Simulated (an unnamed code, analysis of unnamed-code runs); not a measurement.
# The substitutional impurity C_N in AlN (P6_3mc) at charge −1, part 2 of 2

Aim: the structure, spin and electronic states of C_N in AlN (P6_3mc) with charge −1. The model is a cell of 72 host atoms with 1 N taken out and 1 C put in.

unnamed code; plane-wave PAW DFT, LDA; relaxation and single points of a defect supercell at fixed charge in a uniform background.

So far: The starting structure; Relaxation, LDA.

**3. Levels and charges at this geometry**

Level of this step: plane-wave PAW DFT, LDA; single point of a charged defect supercell on the structure relaxed with LDA (unnamed code).

This run also reports how far each state near the gap is spread.

The input, qm1.point/input.yaml:

```yaml
crystal:
  checkpoint: "../qm1.relax_smeared.run"
  host: checkpoint
total_charge: -1
basis:
  ecutwfc: 420
  xc_grid: 2
hamiltonian:
  xc: lda
kpoints:
  mp_grid: { grid: [1, 1, 1] }
scf:
  occupations: { method: fermi_dirac, width: 0.01 }
  max_iter: 80
output:
  forces: true
  eigenvalues: true
  charged_corrections:
    epsilon: [4.5, 4.5, 4.73]
    static_epsilon: [8.21, 8.21, 9.77]
    defect_position: [0.222222, 0.444444, 0.4395]
  eigenstates: { localisation: true }
  populations: true
  band_densities: [{ bands: [v1, v1] }, { bands: [c1, c1] }]
  write_density: true
  write_potential: true
  volumetric_format: npy
  elf: true
checkpoint:
  write: "../qm1.point.run"
  compress: false
  write_wavefunctions: false
  write_every: 100000
```

Started as:

```sh
$ dft run input.yaml --threads 4 --pin off --max-ram 7536MiB --backend cpu --events-out ev --progress --plain --runs-dir out
```

Numbers of over 12 decimals in the logs are rounded to 6 here.

Log:

```text
[...]
Warning: the atoms were moved onto the symmetric positions of the space group found under crystal.symmetry.tolerance 1.0e-5 (fractional; [...]
crystal.checkpoint: the structure is that of <dir>, a `relax` run, at its step 5: its result, under lda at a charge of -1 e; 72 atoms read, 0 with a starting moment; no density is read with it (checkpoint.read); crystal.structure_sha256 for this input is
[...]
Crystal: 72 atoms, lattice volume = 735.172 Å³
Basis set: ecut = 420 eV, 14445 PW (Γ), exchange–correlation on 128×128×144 points (8 copies of the dense FFT grid, shifted against one another)
Bands: 216, of which v1, the nominal top of the filled ones, is band 144 counted from 1 (143 counted from 0)
Symmetry: 6 space group operations
[...]
k-points: 1
[...]
SCF iter   1: F=—  HF=-31887.718976 eV  |F-HF|=—  |Δ(HF+E_count)|=         —  Δρ=1.00e-2  dr2=8.41e-1  ethr=1.77e-3  ⟨swp⟩=6.0  Hψ=991  notcnv=0  defer=19
[...]
SCF iter   8: F=-31887.450765 eV  HF=-31887.450765 eV  |F-HF|=8.25e-9  |Δ(HF+E_count)|=   6.98e-8  Δρ=1.71e-6  dr2=2.17e-8  ethr=3.47e-11  ⟨swp⟩=22.0  Hψ=1888  notcnv=0
SCF 1 converged in 8 iterations: F = -31887.450765 eV  dr2 = 2.17e-8
[...]
SCF converged after 8 iterations
Free energy (F): -31887.450765 eV
[...]
Internal energy: -31887.450765 eV  (E = F + TS)
E sigma→0 (E₀):  -31887.450765 eV
Fermi energy:    9.787128 eV
[...]
--- Forces (eV/Å), atoms counted from 1 ---
  atom   1  Al     0.00000859     0.00012727     0.00004624
  atom   2  Al     0.00000000     0.00014524     0.00020456
  atom   3  N     -0.00000000    -0.00023078    -0.00047289
  [... 5 atoms left out ...]
  atom   9  Al     0.00000000    -0.00000000     0.00008251
  atom  10  Al     0.00012578    -0.00007262     0.00020456
  atom  11  N     -0.00019986     0.00011539    -0.00047289
  atom  12  C     -0.00000000    -0.00000000    -0.00050990
  atom  13  Al     0.00000000     0.00000000     0.00016432
  [... 20 atoms left out ...]
  atom  34  Al    -0.00012578    -0.00007262     0.00020456
  atom  35  N      0.00019986     0.00011539    -0.00047289
  [... 3 atoms left out ...]
  atom  39  N      0.00002352     0.00001358     0.00004719
  [... 33 atoms left out ...]
  max |Σ_I F_I| component: 3.81e-6 eV/Å
[...]
F Makov-Payne    = n/a  (the rows are of the electrons' constant alone; dft place-levels tells what screens the charge)
[...]
--- Band table (eV) ---
[...]
--- Löwdin populations: 72 sites ---
  site symbol       q [e]
     0     Al      1.9136
     1     Al      1.9662
     2      N      6.0313
  [... 5 atoms left out ...]
     8     Al      1.9742
     9     Al      1.9662
    10      N      6.0313
    11      C      5.2934
    12     Al      1.9084
  [... 20 atoms left out ...]
    33     Al      1.9662
    34      N      6.0313
  [... 3 atoms left out ...]
    38      N      6.0373
  [... 33 atoms left out ...]
  spilling = 0.008348 (of n_electrons = 288.000000)
--- Band densities, each state counted as filled ---
  window                                       electrons  max residual (eV)  cut levels
  bands: [v1, v1]                               2.000000            8.6e-10           1
  bands: [c1, c1]                               2.000000             2.2e-4           0
```

It took 2.9 s on 4 threads of Intel Xeon 6975P-C (Granite Rapids), shared host; peak memory 0.84 GiB; 9.8 s of CPU time.

Reading the cycles: dr2 is the Hartree energy of the density residual (eV), the measure of convergence; HF is the Harris–Foulkes estimate of the energy, which meets the free energy F at convergence.

States next to the filling edge at the first k-point, on the run's own zero (eigenstates.tsv). The participation number counts the atoms that a state is spread over, of 72; bands count from 0.

| spin | band | energy (eV) | occupation | participation | largest share on | share |
| --- | --- | --- | --- | --- | --- | --- |
| both | 138 | 6.817 | 2.00 | 40.0 | N51 | 0.05 |
| both | 139 | 6.817 | 2.00 | 40.0 | N43 | 0.05 |
| both | 140 | 6.999 | 2.00 | 40.1 | C12 | 0.05 |
| both | 141 | 7.845 | 2.00 | 5.3 | C12 | 0.41 |
| both | 142 | 7.970 | 2.00 | 4.5 | C12 | 0.44 |
| both | 143 | 7.970 | 2.00 | 4.5 | C12 | 0.44 |
| both | 144 | 11.597 | 0.00 | 69.7 | N16 | 0.02 |
| both | 145 | 12.008 | 0.00 | 67.5 | Al65 | 0.02 |
| both | 146 | 12.008 | 0.00 | 67.5 | Al65 | 0.02 |
| both | 147 | 12.955 | 0.00 | 48.9 | Al29 | 0.04 |
| both | 148 | 12.955 | 0.00 | 48.9 | Al29 | 0.04 |

Under LDA at the zone centre alone, the highest filled state is spread over 5 of 72 atoms, and the lowest empty one, 3.63 eV above it, is spread over 70 of 72 atoms.

Valence electrons by atom (Löwdin), nearest atoms first, with the excess over far atoms of the same element, which can also hold differences between inequivalent host sites (the log counts sites from 0):

| atom | distance from the centre (Å) | electrons | excess |
| --- | --- | --- | --- |
| C12 | 0.03 | 5.293 | - |
| Al9 | 1.87 | 1.974 | 0.059 |
| Al34 | 1.88 | 1.966 | 0.051 |
| Al2 | 1.88 | 1.966 | 0.051 |
| Al10 | 1.88 | 1.966 | 0.051 |
| Al13 | 2.97 | 1.908 | -0.007 |
| N35 | 3.08 | 6.031 | -0.002 |
| N3 | 3.08 | 6.031 | -0.002 |

Smooth density of the highest filled band in the ac plane at fractional y = 0.444, through the centre, with atoms of Al and C and N within 0.45 Å of it.

Ten steps, logarithmic in the rise over the least value, from '_' (0.00 Å⁻³) to '@' (0.34 Å⁻³), each cell a mean:
```
____________________________________________________
__________________________....__________________..__
____________________________________________________
____________________________________________________
____________________________________________________
____________________________________________________
____________________________________________________
____________________________________________________
____________________________________________________
____......____......________________________________
__..--==--....--==--..______________________________
__::++****====****++--__::--....::::____::::....--::
..--**%%@@@@@@@@%%**--..==**++++++--....--++**++**==
__--**%%@@@@@@@@%%**--..==##**##**--..__--**##**##==
__::==**##++++##**++::__::==::----::____::----::==::
__..--====::::====--..____..____..________..____....
____..::::..__::::..________________________________
____________________________________________________
____..____________..________________________________
____________________________________________________
____________________________________________________
____________________________________________________
____________________________________________________
____________________________________________________
```
Columns run along a (9.3 Å), rows up along c (9.9 Å). Atoms in or near the plane, at fractional coordinates: Al at (0.22, 0.25), C at (0.22, 0.44), Al at (0.22, 0.74), N at (0.22, 0.94), Al at (0.55, 0.25), N at (0.56, 0.44), Al at (0.56, 0.75), N at (0.56, 0.94), Al at (0.89, 0.25), N at (0.89, 0.44), Al at (0.89, 0.75), N at (0.89, 0.94).

Smooth density of the lowest empty band in the ac plane at fractional y = 0.444, through the centre, with atoms of Al and C and N within 0.45 Å of it.

Ten steps, logarithmic in the rise over the least value, from '0' (0.01 × 1e-2 Å⁻³) to '9' (3.23 × 1e-2 Å⁻³), each cell a mean:
```
34427997235337996244169983
24327998334248996234169984
34415775144315773244237761
45432222345431212455431213
44454334554443234555543234
32344334432333234433443233
00123333310123333200233332
00023333200024443100134443
21123443211235554211245554
33222222223344444433444444
43210000123433223444432223
22103443012213542233214531
00025665300037886211168873
00036666300047997211169974
11014664101115764122046751
33200221023331112334321113
43321001233443234444443234
32222112222343233322333234
10023333200123333100133332
00024554300023443100134442
11235665421134554311345543
44445555544444444444444444
55553223455542123555532123
45532552355423552355315541
```
Columns run along a (9.3 Å), rows up along c (9.9 Å). Atoms in or near the plane, at fractional coordinates: Al at (0.22, 0.25), C at (0.22, 0.44), Al at (0.22, 0.74), N at (0.22, 0.94), Al at (0.55, 0.25), N at (0.56, 0.44), Al at (0.56, 0.75), N at (0.56, 0.94), Al at (0.89, 0.25), N at (0.89, 0.44), Al at (0.89, 0.75), N at (0.89, 0.94).

Valence density in the ac plane at fractional y = 0.444, through the centre, with atoms of Al and C and N within 0.45 Å of it. It is the smooth field of the valence electrons, not physical close to the nuclei.

Ten even steps from '_' (0.1 e/Å³) to '@' (3.5 e/Å³), each cell a mean:
```
______..==%%%%==..______::++%%##--..____..--##%%**::
______..++@@@@++..______::**@@@@--..____..--%%@@##::
________::****--..______..--++==::________..==++--..
________........__________......____________......__
____________________________________________________
____________________________________________________
......____________......____________....____________
......____________......____________....____________
____________________________________________________
____________________________________________________
____________________________________________________
________..::::....________..::::..________..::::::..
______..--====--..______::++%%%%--..____..--##%%**::
______..--++++--..______::**@@@@==..____..--%%@@##::
________::----::________..--++==::________::==++--..
________........__________......____________......__
____________________________________________________
____________________________________________________
......____________......____________....____________
......____________......____________....____________
____________________________________________________
____________________________________________________
____________________________________________________
________..::::..________....::::..________..::::::..
```
Columns run along a (9.3 Å), rows up along c (9.9 Å). Atoms in or near the plane, at fractional coordinates: Al at (0.22, 0.25), C at (0.22, 0.44), Al at (0.22, 0.74), N at (0.22, 0.94), Al at (0.55, 0.25), N at (0.56, 0.44), Al at (0.56, 0.75), N at (0.56, 0.94), Al at (0.89, 0.25), N at (0.89, 0.44), Al at (0.89, 0.75), N at (0.89, 0.94).

From the caveats of place-levels on the LDA run of this state at the zone centre alone, each cut to its opening words:

- charge −1: it parts from the run at its places by a charge that spreads by about 1.4 Å along one vector (1.4 Å or more is wide), by its potential at epsilon [4.5, 4.5, [...]
- charge −1: its only k-point is the zone centre, where a defect's energies can be off by tenths of an eV or more

**4. Summary of results**

```
charge                                                                 : −1
total moment                                                           : none, the run has no spin polarisation
energy gained in the first finished relaxation of this state as set up : 2.09 eV, from the randomly displaced start
largest displacement from the ideal sites                              : 0.08 Å
neighbours of C12                                                      : Al 1.87, Al 1.87, Al 1.87, Al 1.90, Al 2.94, N 3.07, N 3.07, N 3.07, N 3.11, N 3.11, N 3.11, N 3.11, N 3.11, N 3.11 Å
move of C12 off its site                                               : 0.03 Å
highest filled state at the first k-point                              : spread over 5 of 72 atoms
lowest empty state at the first k-point                                : 3.63 eV above it, spread over 70 of 72 atoms
```

What this shows: At charge −1 the cell relaxes by 2.09 eV from its start (a figure that depends in part on that start) in its first finished relaxation; after the last one (LDA) atoms stand up to 0.08 Å from the ideal sites; at the first k-point the highest filled state is spread over 5 of 72 atoms and the lowest empty one lies 3.63 eV above it. place-levels (LDA) holds charge −1 at 0 μB, and puts (0/−1) at 1.01 eV above the valence top, with a gap of 4.40 eV. The energy fell by 2.095 eV from the randomly displaced start; against the sites as typed, Al13 ends farthest off, by 0.08 Å, once the mean shift is taken out. Against a neutral run at the same places, place-levels reads the difference in charge as wide (1.44 Å where it is widest against the cell, wide from 1.39 Å); the carrier so read can be that of either run. What this leaves open: sampling at the zone centre alone can move energies of charged and open-shell states by tenths of an eV or more in cells of this size; LDA makes the gap too small and tends to spread out bound carriers.

[Logs are printed without paths, hosts, clocks, repeated set-up lines and the standing remarks that a program may print on its own settings, such as how far it seeks lower states.]

[Hosts, paths, dates, database ids (printed as entryN), source tags and the programs' standing remarks are cut or masked in the printed files.]

[A defect's name tells the site on which it was built; relaxed atoms can leave that site.]

[For some hosts the program warned that the k-mesh of the response run may be too coarse for force constants and the static dielectric constant; such warnings are not shown here.]
